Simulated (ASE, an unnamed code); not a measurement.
**Relaxing AlH2PbO2F3(011) slab (72 atoms)**

Wanted: the relaxed structure of AlH2PbO2F3(011) slab (72 atoms) and its electronic structure.

Calculated with the unnamed code; Kohn-Sham DFT, RPBE, PAW (set soft_2), plane waves.

## 1. The starting structure

The cell holds 72 atoms: 8 Al, 16 H, 8 Pb, 16 O and 24 F. Its edges and angles: a = 10.114 Å, b = 10.354 Å, c = 21.329 Å, α = 90.0°, β = 90.0°, γ = 100.1°. It derives from AlH2PbO2F3 (P-1, COD entry). P-1 (COD entry) AlH2PbO2F3 (cell 5.057, 6.27, 6.821, 104.5, 90.68, 107.7), (011) slab of 2 repeat layers, 2 x 1 surface cells, 14 Å of vacuum; atoms within 2.31 Å of the bottom held; not relaxed, displaced by a Gaussian of 0.02 Å. Vacuum lies along c.

What the set-up can't give: The levels lack spin–orbit coupling, which is large for the heavy elements here.

## 2. Single point at the start

The forces at the start show how far the geometry lies from a minimum of this functional.

File input.yaml:

```yaml
crystal:
  lattice:
    - [10.114, 0.0, 0.0]
    - [-1.82429, 10.19163, 0.0]
    - [0.0, 0.0, 21.32863]
  atoms:
    - { symbol: Al, position: [0.36789, 0.71661, 0.41061] }
    - { symbol: Al, position: [0.05625, 0.24714, 0.35979] }
    - { symbol: H, position: [0.05302, 0.61305, 0.44075] }
    - { symbol: H, position: [0.37052, 0.34805, 0.32738] }
    [... 62 atom lines left out ...]
    - { symbol: F, position: [0.65287, 0.26274, 0.55405] }
    - { symbol: F, position: [0.55523, 0.59519, 0.57862] }
    - { symbol: F, position: [0.6084, 0.04181, 0.60834] }
    - { symbol: F, position: [0.60136, 0.82062, 0.52267] }
    - { symbol: F, position: [0.78851, 0.0844, 0.51904] }
    - { symbol: F, position: [0.92253, 0.77515, 0.61353] }
kpoints:
  mp_grid: { grid: [2, 1, 1] }
hamiltonian:
  xc: rpbe
scf:
  occupations: { method: fermi_dirac, width: 0.025 }
output:
  forces: true
  populations: true
  dos:
    method: { smearing: { sigma: 0.1 } }
    de: 0.1
    projected: { site_lists: { Al: [Al], F: [F], H: [H], O: [O], Pb: [Pb] } }
  eigenvalues: true
```

Run with:

```sh
> dft run input.yaml --threads 8 --pin off --max-ram 15872MiB --backend cpu --events-out ev --progress --plain --runs-dir out
```

Run time: 39 s. Hardware: 8 threads of Arm Neoverse V2, shared host; peak memory 5.7 GiB; 5 min of CPU time.

The run gave:

```
free energy                             : -128534.6000 eV
free energy per atom                    : -1785.2028 eV/atom
SCF cycles                              : 25
r.m.s. force component                  : 1.991 eV/Å
longest force                           : 8.799 eV/Å
Fermi energy                            : -1.58 eV
levels partly filled by over 2 per cent : 7
spilling of the projection              : 0.005387
```

The r.m.s. force component of 2.0 eV/Å sets the starting point.

Length of the force by element:

```tsv
element	coordination	atoms	mean length of the force (eV/Å)	spread	least	most
Al	all	8	2.53	0.266	2.23	2.89
F	all	24	1.09	0.516	0.349	2.53
H	all	16	3.69	2.86	0.168	7.87
O	all	16	4.13	2.58	0.488	8.80
Pb	all	8	2.12	0.801	1.17	3.15
```

## 3. Relaxation

With the cell held, the atoms are moved downhill towards a nearby minimum.

input.yaml, the sections that differ from step 2:

```yaml
output:
  forces: true
relax:
  f_tol: 0.05
  max_steps: 109
  constraints:
    - { sites: [0, 1, 3, 4, 5, 10, 11, 12, 13, 14, 15, 16, 17, 36, 37, 39, 40, 41, 46, 47, 48, 49, 50, 51, 52, 53], fix: xyz }
# crystal, kpoints, hamiltonian, scf: as in step 2
```

Elapsed: 2.4 min, on 8 threads; peak memory 5.5 GiB; 18 min of CPU time.

Relaxation path:

```tsv
step	energy less that of the first step (eV)	largest force component, free atoms (eV/Å)
1	0.0000	7.5990
2	-4.8069	1.8565
3	-6.3933	0.8237
4	-6.8216	0.4980
5	-7.0202	0.2698
6	-7.1001	0.1657
7	-7.0379	0.3109
8	-7.1191	0.0404
```

Relaxation step 7 was tried and not accepted.

The atoms that moved most (Å):

```tsv
atom	dx	dy	dz	length
O64	-0.474	0.515	-0.137	0.713
O28	-0.502	0.471	-0.115	0.698
H57	-0.276	0.115	0.564	0.638
H21	-0.260	0.037	0.518	0.580
O27	-0.357	0.089	0.399	0.543
F70	-0.032	0.057	0.491	0.496
O63	-0.316	0.066	0.376	0.496
F34	0.006	0.102	0.429	0.441
```

The relaxation changed the energy by -98.9 meV/atom, and atoms moved by 0.28 Å r.m.s., 0.71 Å at most.

## 4. Distances and neighbours after relaxation

Normalised to the volume that the atoms fill. g(r), total and by pair (bins of 0.2 Å):

```tsv
r (Å)	total	F-F	F-H	F-O	F-Al	F-Pb	H-H
0.80	0.57	0.00	0.00	0.00	0.00	0.00	0.00
1.00	1.69	0.00	0.00	0.00	0.00	0.00	0.00
1.20	0.00	0.00	0.00	0.00	0.00	0.00	0.00
1.40	0.00	0.00	0.00	0.00	0.00	0.00	0.00
1.60	0.10	0.00	0.70	0.00	0.00	0.00	0.00
1.80	1.82	0.00	4.38	0.00	13.10	0.00	0.00
2.00	0.65	0.00	0.00	0.00	1.06	0.00	0.00
2.20	0.17	0.00	0.00	0.00	0.00	0.00	0.00
2.40	0.42	0.85	0.00	0.16	0.00	1.02	0.00
2.60	1.86	3.71	0.00	4.13	0.00	3.00	0.00
2.80	1.66	1.14	2.48	2.96	0.00	2.03	3.37
3.00	1.10	0.85	2.31	0.12	0.00	2.34	0.66
3.20	0.92	0.39	1.52	1.33	0.00	0.74	1.41
3.40	0.95	0.35	1.71	0.51	0.16	0.69	0.49
3.60	0.65	0.51	0.24	0.44	0.16	0.90	0.00
3.80	0.85	1.43	0.13	1.92	0.54	0.54	0.00
4.00	0.86	0.74	0.61	0.36	2.95	0.50	1.08
4.20	0.83	0.15	0.72	0.11	0.45	1.33	1.19
4.40	0.72	0.55	1.84	0.41	0.40	0.61	1.06
4.60	0.62	1.38	0.23	0.46	1.66	0.54	0.00
4.80	0.49	0.51	0.17	0.68	1.61	0.86	0.00
5.00	1.22	1.86	0.39	1.98	1.35	1.26	1.84
5.20	0.66	0.48	0.87	1.20	0.51	0.44	0.44
5.40	0.71	0.41	1.44	0.98	0.07	0.41	1.01
5.60	0.82	1.04	1.13	0.95	0.37	0.37	1.04
5.80	0.99	0.62	1.32	0.70	1.81	0.58	1.42
6.00	0.70	0.37	0.73	0.33	0.50	0.66	0.65
6.20	0.67	0.82	0.62	0.39	0.61	0.67	0.77
```

## 5. Single point at the relaxed geometry

One more single point at the end of the walk gives the fuller output and checks the residual forces.

File input.yaml:

```yaml
crystal:
  lattice:
    - [10.114, 0.0, 0.0]
    - [-1.82429, 10.19163, 0.0]
    - [0.0, 0.0, 21.32863]
  atoms:
    - { symbol: Al, position: [0.36789, 0.71661, 0.41061] }
    - { symbol: Al, position: [0.05625, 0.24714, 0.35979] }
    - { symbol: H, position: [0.06057, 0.61272, 0.45297] }
    - { symbol: H, position: [0.37052, 0.34805, 0.32738] }
    [... 62 atom lines left out ...]
    - { symbol: F, position: [0.63527, 0.25046, 0.54698] }
    - { symbol: F, position: [0.55743, 0.60778, 0.59613] }
    - { symbol: F, position: [0.58552, 0.04857, 0.62427] }
    - { symbol: F, position: [0.59921, 0.82622, 0.54571] }
    - { symbol: F, position: [0.77604, 0.07068, 0.53673] }
    - { symbol: F, position: [0.89466, 0.78177, 0.62268] }
kpoints:
  mp_grid: { grid: [2, 1, 1] }
hamiltonian:
  xc: rpbe
scf:
  occupations: { method: fermi_dirac, width: 0.025 }
output:
  forces: true
  populations: intrinsic
  dos:
    method: { smearing: { sigma: 0.08 } }
    de: 0.1
    projected: { site_lists: { Al: [Al], F: [F], H: [H], O: [O], Pb: [Pb] } }
  eigenvalues: true
  write_density: true
  write_potential: true
  volumetric_format: npy
```

Wall time 42 s (8 threads); peak memory 5.6 GiB.

The program notes that the exchange-correlation potential is rough where the density is thin.

Numbers from this run:

| Quantity | Value |
| --- | --- |
| free energy | -128541.7191 eV |
| free energy per atom | -1785.3017 eV/atom |
| SCF cycles | 32 |
| r.m.s. force component | 1.304 eV/Å |
| longest force | 8.717 eV/Å |
| Fermi energy | -2.265 eV |
| levels partly filled by over 2 per cent | 7 |

Length of the force by element:

```tsv
element	coordination	atoms	mean length of the force (eV/Å)	spread	least	most
Al	all	8	1.09	1.20	0.0316	2.99
F	all	24	0.502	0.539	0.0082	1.53
H	all	16	1.46	2.74	0.0084	7.81
O	all	16	1.53	2.97	0.0099	8.72
Pb	all	8	0.0166	0.0058	0.0076	0.026
```

Intrinsic-atomic-orbital charges by element:

```tsv
element	coordination	atoms	mean charge (e)	spread	least	most
Al	all	8	1.35	0.0421	1.3	1.41
F	all	24	-0.557	0.0346	-0.603	-0.460
H	all	16	0.359	0.088	0.127	0.421
O	all	16	-0.782	0.0182	-0.799	-0.728
Pb	all	8	1.17	0.0697	1.04	1.22
```

States in the cell by windows of 1 eV, zero at the Fermi level; the larger projections on atomic orbitals stand beside the total:

```tsv
from (eV)	to (eV)	total	F p	O p	Pb p	Pb s	Pb d
-18	-17	2.1	0.0	0.0	0.0	0.0	0.1
-17	-16	12.7	0.0	0.1	0.1	0.0	10.1
-16	-15	64.9	0.1	0.2	0.0	0.0	63.8
-15	-14	6.5	0.0	0.1	0.1	0.0	4.8
-14	-8	0.0	0.0	0.0	0.0	0.0	0.0
-8	-7	12.3	1.8	4.4	0.1	4.2	0.0
-7	-6	17.6	3.4	6.7	0.1	4.3	0.0
-6	-5	21.8	8.0	7.8	0.4	1.5	0.0
-5	-4	27.3	19.8	3.4	0.8	0.6	0.0
-4	-3	47.4	35.5	7.4	1.5	0.5	0.1
-3	-2	54.7	36.3	14.2	1.3	0.9	0.1
-2	-1	42.6	17.7	21.3	1.3	1.2	0.1
-1	0	32.0	12.8	14.7	1.2	1.4	0.0
0	1	4.3	0.9	1.6	0.1	0.1	0.0
1	3	0.0	0.0	0.0	0.0	0.0	0.0
3	4	11.0	0.6	0.5	6.2	0.1	0.0
4	5	10.8	0.4	0.6	7.7	0.1	0.0
```

The curve was stored every 0.10 eV, coarse against its broadening of 0.08 eV, so these counts are rough.

Between -23 and -18 eV lie 74 more states.

The levels nearest the highest filled one (over half full), pooled over k-points and spins:

```tsv
level less the highest filled one (eV)	occupation
-0.122	1.99
-0.0469	1.85
-0.0206	1.63
-0.0201	1.62
-0.0038	1.39
0	1.32
0.0839	0.127
0.0956	0.081
0.327	0
3.36	0
3.42	0
3.49	0
```

Planar average of the electrostatic potential energy along the normal, with the Fermi level as zero, after a running mean with a triangular window 4 Å wide at its base:

```tsv
height (Å)	potential energy (eV)
0.0	6.17
0.6	6.26
1.2	6.35
1.8	6.45
2.4	6.54
3.0	6.63
3.7	6.74
4.3	6.83
4.9	6.86
5.5	6.62
6.1	5.94
6.7	4.67
7.3	3.05
7.9	1.45
8.4	0.07
9.0	-0.87
9.6	-1.44
10.2	-1.51
11.0	-1.14
11.6	-0.84
12.1	-0.94
12.7	-1.36
13.3	-1.70
13.9	-1.30
14.5	0.08
15.1	2.02
15.7	3.78
16.3	4.91
16.9	5.38
17.5	5.55
18.2	5.68
18.8	5.77
19.4	5.87
20.0	5.96
20.6	6.05
21.2	6.14
```

Mean intrinsic-atomic-orbital charges: Al +1.35, F -0.56, H +0.36, O -0.78, Pb +1.17 e. The potential slopes across the vacuum by 0.16 eV/Å: the slab bears a dipole, and with periodic images along the normal there is no flat vacuum level to read.

## 6. Summary of results

| Property | Result |
| --- | --- |
| energy change in the relaxation | -98.88 meV/atom |
| r.m.s. displacement | 0.285 Å |
| largest displacement | 0.713 Å |
| free energy per atom | -1785.3017 eV/atom |
| r.m.s. force component | 1.304 eV/Å |
| wall time of the 3 DFT runs | 3.8 min |

What this shows: Relaxation lowers the energy by 98.9 meV/atom and moves atoms by 0.28 Å r.m.s.; the r.m.s. force component goes from 2.0 to 1.3 eV/Å, held atoms included. First to last step the energy falls by 7.119 eV; the largest move, 0.71 Å, is that of O64. 7 levels are partly filled by over 2 % (on the run's k-points), and the list of levels jumps by 3.0 eV between +0.33 and +3.36 eV: the Fermi level sits among few, sparse states, as at a band edge, among defect levels or in a metal whose levels bunch into shells on a coarse mesh.

What to keep in mind: The slab bears a dipole and has periodic images along its normal, so a spurious field crosses the vacuum. 26 atoms were held in place, and force statistics include the forces on them.

[Logs are printed without paths, hosts, clocks, repeated set-up lines and the standing remarks that a program may print on its own settings, such as how far it seeks lower states.]

[Hosts, paths, dates, database ids (printed as entryN), source tags and the programs' standing remarks are cut or masked in the printed files.]
